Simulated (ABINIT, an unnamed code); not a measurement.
# A GW chain in ABINIT: RbCdF3 (Pm-3m), part 2 of 3

How does a plane-wave GW calculation on RbCdF3 (Pm-3m) run from the first input to the gap?

ABINIT 10.8.3; LDA and many-body steps on it, plane waves. Known limits of the many-body steps: not at the basis limit; d shell near the gap, gap tends to lie low; no spin-orbit coupling; coarse k mesh.

So far. Step 2 (Ground state): The gap is indirect, with the least direct gap 1.54 eV higher.

## Step 3: Bands along the symmetry lines

Level of this step: DFT, LDA, plane waves, norm-conserving pseudopotentials (ABINIT).

The cheap functional maps the bands first; the places of the edges decide which points the dearer methods must see.

Contents of run.abi:

```
acell 3*1.0 Angstrom
rprim 
  4.424980730000 0.000000000000 0.000000000000
  0.000000000000 4.424980730000 0.000000000000
  0.000000000000 0.000000000000 4.424980730000
ntypat 3
znucl 37 48 9
natom 5
typat 1 2 3 3 3
xred 
  0.000000000000 0.000000000000 0.000000000000
  0.500000000000 0.500000000000 0.500000000000
  0.000000000000 0.500000000000 0.500000000000
  0.500000000000 0.000000000000 0.500000000000
  0.500000000000 0.500000000000 0.000000000000
pp_dirpath "pseudos"
pseudos "Rb.upf, Cd.upf, F.upf"
ecut 47
iscf -2
irdden 1
kptopt 0
nkpt 50
kpt 
  0.00000000 0.00000000 0.00000000
  0.00000000 0.06250000 0.00000000
  0.00000000 0.12500000 0.00000000
  0.00000000 0.18750000 0.00000000
  0.00000000 0.25000000 0.00000000
  0.00000000 0.31250000 0.00000000
  0.00000000 0.37500000 0.00000000
  0.00000000 0.43750000 0.00000000
  0.00000000 0.50000000 0.00000000
  0.06250000 0.50000000 0.00000000
  0.12500000 0.50000000 0.00000000
  0.18750000 0.50000000 0.00000000
  0.25000000 0.50000000 0.00000000
  0.31250000 0.50000000 0.00000000
  0.37500000 0.50000000 0.00000000
  0.43750000 0.50000000 0.00000000
  0.50000000 0.50000000 0.00000000
  0.43750000 0.43750000 0.00000000
  0.37500000 0.37500000 0.00000000
  0.31250000 0.31250000 0.00000000
  0.25000000 0.25000000 0.00000000
  0.18750000 0.18750000 0.00000000
  0.12500000 0.12500000 0.00000000
  0.06250000 0.06250000 0.00000000
  0.00000000 0.00000000 0.00000000
  0.06250000 0.06250000 0.06250000
  0.12500000 0.12500000 0.12500000
  0.18750000 0.18750000 0.18750000
  0.25000000 0.25000000 0.25000000
  0.31250000 0.31250000 0.31250000
  0.37500000 0.37500000 0.37500000
  0.43750000 0.43750000 0.43750000
  0.50000000 0.50000000 0.50000000
  0.43750000 0.50000000 0.43750000
  0.37500000 0.50000000 0.37500000
  0.31250000 0.50000000 0.31250000
  0.25000000 0.50000000 0.25000000
  0.18750000 0.50000000 0.18750000
  0.12500000 0.50000000 0.12500000
  0.06250000 0.50000000 0.06250000
  0.00000000 0.50000000 0.00000000
  0.50000000 0.50000000 0.50000000
  0.50000000 0.50000000 0.43750000
  0.50000000 0.50000000 0.37500000
  0.50000000 0.50000000 0.31250000
  0.50000000 0.50000000 0.25000000
  0.50000000 0.50000000 0.18750000
  0.50000000 0.50000000 0.12500000
  0.50000000 0.50000000 0.06250000
  0.50000000 0.50000000 0.00000000
istwfk *1
nband 32
nbdbuf 2
tolwfr 1e-08
nstep 40
prtwf 0
prtvol 0
indata_prefix "in"
outdata_prefix "out"
tmpdata_prefix "tmp"
```

The run is started by

```sh
> OMP_NUM_THREADS=1 mpirun -n 4 abinit run.abi > log
```

Numbers of over 12 decimals in the logs are rounded to 6 here.

The log of the run:

```text
.Version 10.8.3 of ABINIT. v10.8.2 released Aug 2026.

 Symmetries : space group Pm -3 m (#221); Bravais cP (primitive cubic)
[... echo of the input left out ...]
== DATASET  1 ==================================================================
-   mpi_nproc: 4, omp_nthreads: 1 (-1 if OMP is not activated)

--- !DatasetInfo
iteration_state: {dtset: 1, }
dimensions: {natom: 5, nkpt: 50, mband: 32, nsppol: 1, nspinor: 1, nspden: 1, mpw: 9048, }
cutoff_energies: {ecut:  47.0, pawecutdg:  -1.0, }
electrons: {nelect:   5.00000000E+01, charge:   0.00000000E+00, occopt:   1.00000000E+00, tsmear:   1.00000000E-02, }

 Real(R)+Recip(G) space primitive vectors, cartesian coordinates (Bohr,Bohr^-1):
 R(1)=  8.3620017  0.0000000  0.0000000  G(1)=  0.1195886  0.0000000  0.0000000
 R(2)=  0.0000000  8.3620017  0.0000000  G(2)=  0.0000000  0.1195886  0.0000000
 R(3)=  0.0000000  0.0000000  8.3620017  G(3)=  0.0000000  0.0000000  0.1195886
 Unit cell volume ucvol=  5.8469685E+02 bohr^3
 Angles (23,13,12)=  9.00000000E+01  9.00000000E+01  9.00000000E+01 degrees

 getcut: wavevector=  0.0000  0.0000  0.0000  ngfft=  54  54  54
         ecut(hartree)=     47.000   => boxcut(ratio)=   2.09252

--- Pseudopotential description ------------------------------------------------
- Rb Generated using ONCVPSP code by D. R. Hamann
- 37.00000   9.00000  180309                  znucl, zion, pspdat
12 -1012 2 -1 2226                            pspcod,pspxc,lmax,lloc,mmax
     nproj     2     2     2
  pspatm : epsatm=   34.43095479
         --- l  ekb(1:nproj) -->
             0    9.016699   -0.508289
             1    3.217695   -0.387021
             2    1.152608   -1.054299
 pspatm: atomic psp has been read  and splines computed

- Cd Generated using ONCVPSP code by D. R. Hamann
- 48.00000  20.00000  180309                  znucl, zion, pspdat
12 -1012 2 -1 1336                            pspcod,pspxc,lmax,lloc,mmax
     nproj     2     2     2
  pspatm : epsatm=   23.37058476
         --- l  ekb(1:nproj) -->
[...]
pspatm: atomic psp has been read  and splines computed

- F Generated using ONCVPSP code by D. R. Hamann
-  9.00000   7.00000  201202                  znucl, zion, pspdat
12 -1012 2 -1 824                             pspcod,pspxc,lmax,lloc,mmax
     nproj     2     2     1
  pspatm : epsatm=    4.94580260
         --- l  ekb(1:nproj) -->
[...]
2   -2.364936
 pspatm: atomic psp has been read  and splines computed

--------------------------------------------------------------------------------

================================================================================
 prteigrs : about to open file out_EIG
 Non-SCF case, kpt    1 (  0.00000  0.00000  0.00000), residuals and eigenvalues=
  8.33E-09  1.89E-09  2.81E-09  4.98E-09  8.14E-09  3.76E-09  1.80E-09  7.85E-09
[...]
Non-SCF case, kpt   49 (  0.50000  0.50000  0.06250), residuals and eigenvalues=
[...]
4.2162E-01  4.2162E-01
 Non-SCF case, kpt   50 (  0.50000  0.50000  0.00000), residuals and eigenvalues=
[...]
-4.6497E-02 -4.2586E-02 -4.2586E-02 -3.3608E-02 -3.3608E-02 -2.3249E-02
  2.3156E-02  2.6573E-01  3.5002E-01  3.5002E-01  3.5102E-01  4.1889E-01
  4.1889E-01  4.3183E-01

--- !ResultsGS
iteration_state: {dtset: 1, }
comment   : Summary of ground state results
lattice_vectors:
- [  8.3620017,   0.0000000,   0.0000000, ]
- [  0.0000000,   8.3620017,   0.0000000, ]
- [  0.0000000,   0.0000000,   8.3620017, ]
lattice_lengths: [   8.36200,    8.36200,    8.36200, ]
lattice_angles: [ 90.000,  90.000,  90.000, ] # degrees, (23, 13, 12)
lattice_volume:   5.8469685E+02
convergence: {deltae:  0.000E+00, res2:  0.000E+00, residm:  9.993E-09, diffor:  0.000E+00, }
etotal    :  -2.76313028E+02
entropy   :   0.00000000E+00
fermie    :   2.32120446E-02
cartesian_stress_tensor: null
pressure_GPa: null
xred      :
- [  0.0000E+00,   0.0000E+00,   0.0000E+00, Rb]
- [  5.0000E-01,   5.0000E-01,   5.0000E-01, Cd]
- [  0.0000E+00,   5.0000E-01,   5.0000E-01,  F]
- [  5.0000E-01,   0.0000E+00,   5.0000E-01,  F]
- [  5.0000E-01,   5.0000E-01,   0.0000E+00,  F]
cartesian_forces: null
force_length_stats: {min: null, max: null, mean: null, }

 Integrated electronic density in atomic spheres:
 ------------------------------------------------
 Atom  Sphere_radius  Integrated_density
[...]
================================================================================

 ----iterations are completed or convergence reached----

 Mean square residual over all n,k,spin=   54.666E-10; max=  99.927E-10
 reduced coordinates (array xred) for    5 atoms
[...]
0.500000000000      0.000000000000      0.500000000000
       0.500000000000      0.500000000000      0.000000000000

 cartesian coordinates (angstrom) at end:
    1      0.000000     0.000000     0.000000
    2      2.212490     2.212490     2.212490
    3      0.000000     2.212490     2.212490
    4      2.212490     0.000000     2.212490
    5      2.212490     2.212490     0.000000
 length scales=  1.889726125908  1.889726125908  1.889726125908 bohr
              =  1.000000000000  1.000000000000  1.000000000000 angstroms
 prteigrs : about to open file out_EIG
 Eigenvalues (hartree) for nkpt=  50  k points:
 kpt#   1, nband= 32, wtk=  1.00000, kpt=  0.0000  0.0000  0.0000 (reduced coord)
[...]
kpt#   2, nband= 32, wtk=  1.00000, kpt=  0.0000  0.0625  0.0000 (reduced coord)
[...]
kpt#   3, nband= 32, wtk=  1.00000, kpt=  0.0000  0.1250  0.0000 (reduced coord)
[...]
kpt#  49, nband= 32, wtk=  1.00000, kpt=  0.5000  0.5000  0.0625 (reduced coord)
[...]
kpt#  50, nband= 32, wtk=  1.00000, kpt=  0.5000  0.5000  0.0000 (reduced coord)
[...]
-0.08702   -0.08683   -0.04650   -0.04259   -0.04259   -0.03361   -0.03361   -0.02325
   0.02316    0.26573    0.35002    0.35002    0.35102    0.41889    0.41889    0.43183

== END DATASET(S) ==============================================================
================================================================================

 -outvars: echo values of variables after computation  --------
            nband          32
             nkpt          50
          spgroup         221
 [... the other variables as echoed above ...]

 Calculation completed.
```

This step gave:

```
gap                        : 2.920 eV
k of the valence top       : 0.5, 0.5, 0.5
k of the conduction bottom : 0, 0, 0
least direct gap           : 4.460 eV
```

The gap is 2.920 eV, as in the run before at this level.

The electronic bands at the labelled points (eV, zero at the top of the highest filled band):

| point | band 22 | band 23 | band 24 | band 25 | band 26 | band 27 | band 28 | band 29 |
| --- | --- | --- | --- | --- | --- | --- | --- | --- |
| Γ | -1.67 | -1.54 | -1.54 | -1.54 | 2.92 | 7.97 | 7.97 | 8.71 |
| halfway | -1.66 | -1.66 | -1.51 | -1.51 | 3.93 | 7.94 | 8.36 | 9.31 |
| X | -1.69 | -1.69 | -1.44 | -1.44 | 5.48 | 6.95 | 8.80 | 10.00 |
| halfway | -1.62 | -1.49 | -1.38 | -0.66 | 5.92 | 7.55 | 9.26 | 9.49 |
| M | -1.55 | -1.55 | -1.26 | 0.00 | 6.60 | 8.89 | 8.89 | 8.92 |
| halfway | -1.60 | -1.54 | -1.54 | -1.03 | 4.68 | 8.25 | 8.78 | 9.30 |
| Γ | -1.67 | -1.54 | -1.54 | -1.54 | 2.92 | 7.97 | 7.97 | 8.71 |
| halfway | -1.68 | -1.46 | -1.06 | -1.06 | 5.24 | 8.76 | 8.76 | 9.06 |
| R | -1.25 | -1.25 | 0.00 | 0.00 | 7.41 | 7.41 | 7.41 | 8.42 |
| halfway | -1.45 | -1.36 | -1.12 | -0.52 | 6.26 | 7.79 | 8.66 | 9.83 |
| X | -1.69 | -1.69 | -1.44 | -1.44 | 5.48 | 6.95 | 8.80 | 10.00 |
| jump to R | -1.25 | -1.25 | 0.00 | 0.00 | 7.41 | 7.41 | 7.41 | 8.42 |
| halfway | -1.43 | -1.26 | -0.95 | 0.00 | 6.86 | 8.02 | 8.02 | 9.54 |
| M | -1.55 | -1.55 | -1.26 | 0.00 | 6.60 | 8.89 | 8.89 | 8.92 |

## Step 4: Empty states on the mesh, 2×2×2 mesh, 73 bands

The sums over transitions need many empty states on a uniform mesh; this step solves for them.

Contents of run.abi:

```
acell 3*1.0 Angstrom
rprim 
  4.424980730000 0.000000000000 0.000000000000
  0.000000000000 4.424980730000 0.000000000000
  0.000000000000 0.000000000000 4.424980730000
ntypat 3
znucl 37 48 9
natom 5
typat 1 2 3 3 3
xred 
  0.000000000000 0.000000000000 0.000000000000
  0.500000000000 0.500000000000 0.500000000000
  0.000000000000 0.500000000000 0.500000000000
  0.500000000000 0.000000000000 0.500000000000
  0.500000000000 0.500000000000 0.000000000000
pp_dirpath "pseudos"
pseudos "Rb.upf, Cd.upf, F.upf"
ecut 47
ngkpt 2 2 2
nshiftk 1
shiftk 0 0 0
kptopt 1
chksymbreak 0
iscf -2
irdden 1
istwfk *1
nband 73
nbdbuf 6
tolwfr 1e-09
nstep 60
prtvol 0
indata_prefix "in"
outdata_prefix "out"
tmpdata_prefix "tmp"
```

The log of the run:

```text
.Version 10.8.3 of ABINIT. v10.8.2 released Aug 2026.

 Symmetries : space group Pm -3 m (#221); Bravais cP (primitive cubic)
[... echo of the input left out ...]
== DATASET  1 ==================================================================
-   mpi_nproc: 4, omp_nthreads: 1 (-1 if OMP is not activated)

--- !DatasetInfo
iteration_state: {dtset: 1, }
dimensions: {natom: 5, nkpt: 4, mband: 73, nsppol: 1, nspinor: 1, nspden: 1, mpw: 9045, }
cutoff_energies: {ecut:  47.0, pawecutdg:  -1.0, }
electrons: {nelect:   5.00000000E+01, charge:   0.00000000E+00, occopt:   1.00000000E+00, tsmear:   1.00000000E-02, }

 Real(R)+Recip(G) space primitive vectors, cartesian coordinates (Bohr,Bohr^-1):
 R(1)=  8.3620017  0.0000000  0.0000000  G(1)=  0.1195886  0.0000000  0.0000000
 R(2)=  0.0000000  8.3620017  0.0000000  G(2)=  0.0000000  0.1195886  0.0000000
 R(3)=  0.0000000  0.0000000  8.3620017  G(3)=  0.0000000  0.0000000  0.1195886
 Unit cell volume ucvol=  5.8469685E+02 bohr^3
 Angles (23,13,12)=  9.00000000E+01  9.00000000E+01  9.00000000E+01 degrees

 getcut: wavevector=  0.0000  0.0000  0.0000  ngfft=  54  54  54
         ecut(hartree)=     47.000   => boxcut(ratio)=   2.09252

--- Pseudopotential description ------------------------------------------------
- Rb Generated using ONCVPSP code by D. R. Hamann
- 37.00000   9.00000  180309                  znucl, zion, pspdat
12 -1012 2 -1 2226                            pspcod,pspxc,lmax,lloc,mmax
     nproj     2     2     2
  pspatm : epsatm=   34.43095479
         --- l  ekb(1:nproj) -->
             0    9.016699   -0.508289
             1    3.217695   -0.387021
             2    1.152608   -1.054299
 pspatm: atomic psp has been read  and splines computed

- Cd Generated using ONCVPSP code by D. R. Hamann
- 48.00000  20.00000  180309                  znucl, zion, pspdat
12 -1012 2 -1 1336                            pspcod,pspxc,lmax,lloc,mmax
     nproj     2     2     2
  pspatm : epsatm=   23.37058476
         --- l  ekb(1:nproj) -->
[...]
pspatm: atomic psp has been read  and splines computed

- F Generated using ONCVPSP code by D. R. Hamann
-  9.00000   7.00000  201202                  znucl, zion, pspdat
12 -1012 2 -1 824                             pspcod,pspxc,lmax,lloc,mmax
     nproj     2     2     1
  pspatm : epsatm=    4.94580260
         --- l  ekb(1:nproj) -->
[...]
2   -2.364936
 pspatm: atomic psp has been read  and splines computed

--------------------------------------------------------------------------------

================================================================================
 prteigrs : about to open file out_EIG
 Non-SCF case, kpt    1 (  0.00000  0.00000  0.00000), residuals and eigenvalues=
  4.25E-10  1.84E-10  4.80E-10  8.50E-10  1.58E-10  8.08E-10  2.60E-10  7.36E-10
  2.24E-10  3.17E-10  4.83E-10  2.56E-10  9.70E-10  7.97E-10  1.59E-10  6.31E-10
  2.00E-10  5.37E-10  8.28E-10  5.42E-10  6.86E-10  9.41E-10  2.91E-10  3.09E-10
[...]
2.10E-05
 -3.6053E+00 -2.1791E+00 -2.1791E+00 -2.1791E+00 -8.4611E-01 -7.2335E-01
 -7.1303E-01 -7.1303E-01 -2.6149E-01 -2.6149E-01 -2.6149E-01 -1.5999E-01
 -1.5999E-01 -1.5999E-01 -1.4431E-01 -1.4431E-01 -9.5823E-02 -9.5823E-02
[...]
1.1956E+00  1.1956E+00  1.2723E+00  1.2723E+00  1.2723E+00  1.2938E+00
  1.2945E+00  1.2945E+00  1.2945E+00  1.3555E+00  1.3745E+00  1.3745E+00
  1.3746E+00
 prteigrs : prtvol=0 or 1, do not print more k-points.

--- !ResultsGS
iteration_state: {dtset: 1, }
comment   : Summary of ground state results
lattice_vectors:
- [  8.3620017,   0.0000000,   0.0000000, ]
- [  0.0000000,   8.3620017,   0.0000000, ]
- [  0.0000000,   0.0000000,   8.3620017, ]
lattice_lengths: [   8.36200,    8.36200,    8.36200, ]
lattice_angles: [ 90.000,  90.000,  90.000, ] # degrees, (23, 13, 12)
lattice_volume:   5.8469685E+02
convergence: {deltae:  0.000E+00, res2:  0.000E+00, residm:  9.944E-10, diffor:  0.000E+00, }
etotal    :  -2.76313028E+02
entropy   :   0.00000000E+00
fermie    :   2.32120446E-02
cartesian_stress_tensor: null
pressure_GPa: null
xred      :
- [  0.0000E+00,   0.0000E+00,   0.0000E+00, Rb]
- [  5.0000E-01,   5.0000E-01,   5.0000E-01, Cd]
- [  0.0000E+00,   5.0000E-01,   5.0000E-01,  F]
- [  5.0000E-01,   0.0000E+00,   5.0000E-01,  F]
- [  5.0000E-01,   5.0000E-01,   0.0000E+00,  F]
cartesian_forces: null
force_length_stats: {min: null, max: null, mean: null, }

 Integrated electronic density in atomic spheres:
 ------------------------------------------------
 Atom  Sphere_radius  Integrated_density
[...]
================================================================================

 ----iterations are completed or convergence reached----

 Mean square residual over all n,k,spin=   50.193E-11; max=  99.445E-11
 reduced coordinates (array xred) for    5 atoms
[...]
0.500000000000      0.000000000000      0.500000000000
       0.500000000000      0.500000000000      0.000000000000

 cartesian coordinates (angstrom) at end:
    1      0.000000     0.000000     0.000000
    2      2.212490     2.212490     2.212490
    3      0.000000     2.212490     2.212490
    4      2.212490     0.000000     2.212490
    5      2.212490     2.212490     0.000000
 length scales=  1.889726125908  1.889726125908  1.889726125908 bohr
              =  1.000000000000  1.000000000000  1.000000000000 angstroms
 prteigrs : about to open file out_EIG
 Eigenvalues (hartree) for nkpt=   4  k points:
 kpt#   1, nband= 73, wtk=  0.12500, kpt=  0.0000  0.0000  0.0000 (reduced coord)
[...]
1.11889    1.16051    1.16051    1.19558    1.19558    1.19558    1.27226    1.27226
   1.27226    1.29381    1.29449    1.29449    1.29449    1.35550    1.37455    1.37455
   1.37456
 prteigrs : prtvol=0 or 1, do not print more k-points.

== END DATASET(S) ==============================================================
================================================================================

 -outvars: echo values of variables after computation  --------
            nband          73
             nkpt           4
          spgroup         221
 [... the other variables as echoed above ...]

 Calculation completed.
```

Numbers from this step:

* gap: 2.920 eV
* k of the valence top: 0.5, 0.5, 0.5
* k of the conduction bottom: 0, 0, 0
* least direct gap: 4.460 eV
* k points computed: 4
* lowest point of the top converged band, above the valence top: 33.38 eV

On this mesh the gap is 2.920 eV.

## Step 5: Screening, 2×2×2 mesh, 67 bands, screening to 98 eV

The RPA dielectric matrix is built and inverted for each q.

This step: RPA screening on LDA, plane waves, norm-conserving pseudopotentials.

Changes to run.abi since step 4:

```diff
@@ -23,10 +23,11 @@
 chksymbreak 0
-iscf -2
-irdden 1
 istwfk *1
-nband 73
-nbdbuf 6
-tolwfr 1e-09
-nstep 60
-prtvol 0
+occopt 1
+irdwfk 1
+optdriver 3
+nband 67
+ecuteps 3.6
+inclvkb 2
+awtr 1
+symchi 1
 indata_prefix "in"
```

The log of the run:

```text
.Version 10.8.3 of ABINIT. v10.8.2 released Aug 2026.

 Symmetries : space group Pm -3 m (#221); Bravais cP (primitive cubic)
[... echo of the input left out ...]
== DATASET  1 ==================================================================
-   mpi_nproc: 4, omp_nthreads: 1 (-1 if OMP is not activated)

--- !DatasetInfo
iteration_state: {dtset: 1, }
dimensions: {natom: 5, nkpt: 4, mband: 67, nsppol: 1, nspinor: 1, nspden: 1, mpw: 9045, }
cutoff_energies: {ecut:  47.0, pawecutdg:  -1.0, }
electrons: {nelect:   5.00000000E+01, charge:   0.00000000E+00, occopt:   1.00000000E+00, tsmear:   1.00000000E-02, }

 SCREENING: Calculation of the susceptibility and dielectric matrices

 Based on a program developped by R.W. Godby, V. Olevano, G. Onida, and L. Reining.
 Incorporated in ABINIT by V. Olevano, G.-M. Rignanese, and M. Torrent.
.Using double precision arithmetic ; gwpc =  8

[... cell and pseudopotentials left out ...]
--------------------------------------------------------------------------------

 ==== K-mesh for the wavefunctions ====
 Number of points in the irreducible wedge :     4
[... list of points left out ...]
 Together with 48 symmetry operations and time-reversal symmetry
 yields     8 points in the full Brillouin Zone.

 ==== Q-mesh for the screening function ====
 Number of points in the irreducible wedge :     4
[... list of points left out ...]
 Together with 48 symmetry operations and time-reversal symmetry
 yields     8 points in the full Brillouin Zone.

 setmesh: FFT mesh size selected  =    36x   36x   36
          total number of points  =        46656

 vcoul_init : cutoff-mode = AUXILIARY_FUNCTION
 q-points for optical limit:   1
     1)      0.000010    0.000020    0.000030

- screening: taking advantage of time-reversal symmetry
- Maximum band index for partially occupied states nbvw = 25
- Remaining bands to be divided among processors   nbcw = 42
- Number of bands treated by each node ~10

 Number of electrons calculated from density =   50.0000; Expected =   50.0000
 average of density, n =  0.085514
 r_s =    1.4081
 omega_plasma =   28.2082 [eV]

 calculating chi0 at frequencies [eV] :
  1    0.000000E+00    0.000000E+00
  2    0.000000E+00    2.820819E+01

--------------------------------------------------------------------------------
  q-point number  1        q = ( 0.000000, 0.000000, 0.000000) [r.l.u.]
--------------------------------------------------------------------------------
[... chi0 elements left out ...]
 For q-point:  0.000010 0.000020 0.000030
  dielectric constant =   2.4000
  dielectric constant without local fields =   2.5459

  Average fulfillment of the sum rule on Im[epsilon] for q-point    1 :     28.88  [%]
[... wings left out ...]
  q-point number  2        q = ( 0.500000, 0.000000, 0.000000) [r.l.u.]
--------------------------------------------------------------------------------
[... chi0 elements left out ...]
  Average fulfillment of the sum rule on Im[epsilon] for q-point    2 :     36.74  [%]

 [... 2 further q-points ...]
```

This step gave:

* ε∞ with local fields, on this mesh, along the program's q direction: 2.4
* the same without local fields: 2.546
* plasma frequency: 28.21 eV
* plane waves in the screening matrix: 179

Local fields lower ε∞ by 6 %. On a Γ-centred mesh this coarse the value itself is usually too large, while a short band sum pulls it down.

(Continued in part 3 of 3.)

[Paths, hosts, dates, memory and timing lines, banners, echoed tables and standing remarks are left out of the program output.]

[Logs are printed without paths, hosts, clocks, repeated set-up lines and the standing remarks that a program may print on its own settings, such as how far it seeks lower states.]

[Runs of the session that timed out or met a known fault of the program may be left out.]

[Hosts, paths, dates, database ids (printed as entryN), source tags and the programs' standing remarks are cut or masked in the printed files.]

[G0W0 gaps are taken among the corrected bands and points alone; a level outside them can change the order at an edge.]

[Where the unnamed code stands beside ABINIT at settings called matched, ABINIT's density can come from a denser mesh and the files from another edition; pairs whose starting gaps differed by over 0.03 eV were left out, so agreement reads better than it is.]
